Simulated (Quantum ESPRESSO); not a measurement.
# MgO (Periclase): electronic free energy of the static lattice less the lowest against volume, fitted and tested on a withheld row

The database entry behind the starting cell differs from later determinations by our own check (about 0.1 % long), so it need not match the best structure at ambient conditions.

System: MgO (Periclase), 1 Mg and 1 O in the cell, space group Fm-3m. From the study “MgO (Periclase): phonons under pressure, with a fit”.

Method: DFT LDA, scalar-relativistic, plane waves, PseudoDojo norm-conserving pseudopotentials (Quantum ESPRESSO 7.5). Settings shared by all rows: cutoff 92 Ry, 8×8×8 k-mesh, fixed occupations, SCF threshold 1.00e-12 Ry.

Each row is one run; the cell is scaled evenly and the fractional positions agree within 0.0002.

Results; the value marked ? is withheld (times on 4 MPI ranks of Arm Neoverse V1, shared host):

| volume (Å³/atom) | electronic free energy of the static lattice less the lowest (meV/atom) | time |
| --- | --- | --- |
| 8.1818 | 47.18 | 3.6 s |
| 8.3175 | 31.94 | 4.1 s |
| 8.4649 | ? | 3.8 s |
| 8.626 | 9.04 | 3.9 s |
| 8.8034 | 2.43 | 3.9 s |
| 9.0009 | 0.00 | 3.8 s |
| 9.2237 | 2.83 | 4 s |

**Question.** Fit the rows given and predict the electronic free energy of the static lattice less the lowest at volume = 8.4649 Å³/atom.

**Law.** Energy against volume follows the Birch–Murnaghan form, which is a polynomial in the Eulerian strain: third order, a cubic in t = (V/8.626)^(−2/3) − 1. In symbols, E = c0 + c1 t + c2 t² + c3 t³, with electronic free energy of the static lattice less the lowest in meV/atom.

**Fit.** Least squares on 6 rows gives c0 = 9.0413, c1 = 646.54, c2 = 11582.5 and c3 = 834.5.

| volume (Å³/atom) | t | computed | fit | computed − fit |
| --- | --- | --- | --- | --- |
| 8.1818 | 0.035874 | 47.18 | 47.180 | 0.000 |
| 8.3175 | 0.024577 | 31.94 | 31.939 | 0.001 |
| 8.626 | 0 | 9.04 | 9.041 | -0.001 |
| 8.8034 | -0.01348 | 2.43 | 2.429 | 0.001 |
| 9.0009 | -0.027964 | 0.00 | 0.001 | -0.001 |
| 9.2237 | -0.043681 | 2.83 | 2.830 | 0.000 |

The slope vanishes at t = -0.02799, so the minimum lies at V = 8.626 × (1 + t)^(−3/2) = 9.001 Å³/atom. There B = V d²E/dV² = (4/9)(1 + t)² (d²E/dt²) / V = 172 GPa.

**Prediction.** At volume = 8.4649 Å³/atom, t = 0.012648, so the law predicts 19.073 meV/atom. The computed value is 19.08 meV/atom, within one unit of its last digit of the prediction. The row lies between fitted rows, so this is an interpolation. The miss is of the size of the rounding of the printed values.

[Hosts, paths, dates, database ids (printed as entryN), source tags and the programs' standing remarks are cut or masked in the printed files.]
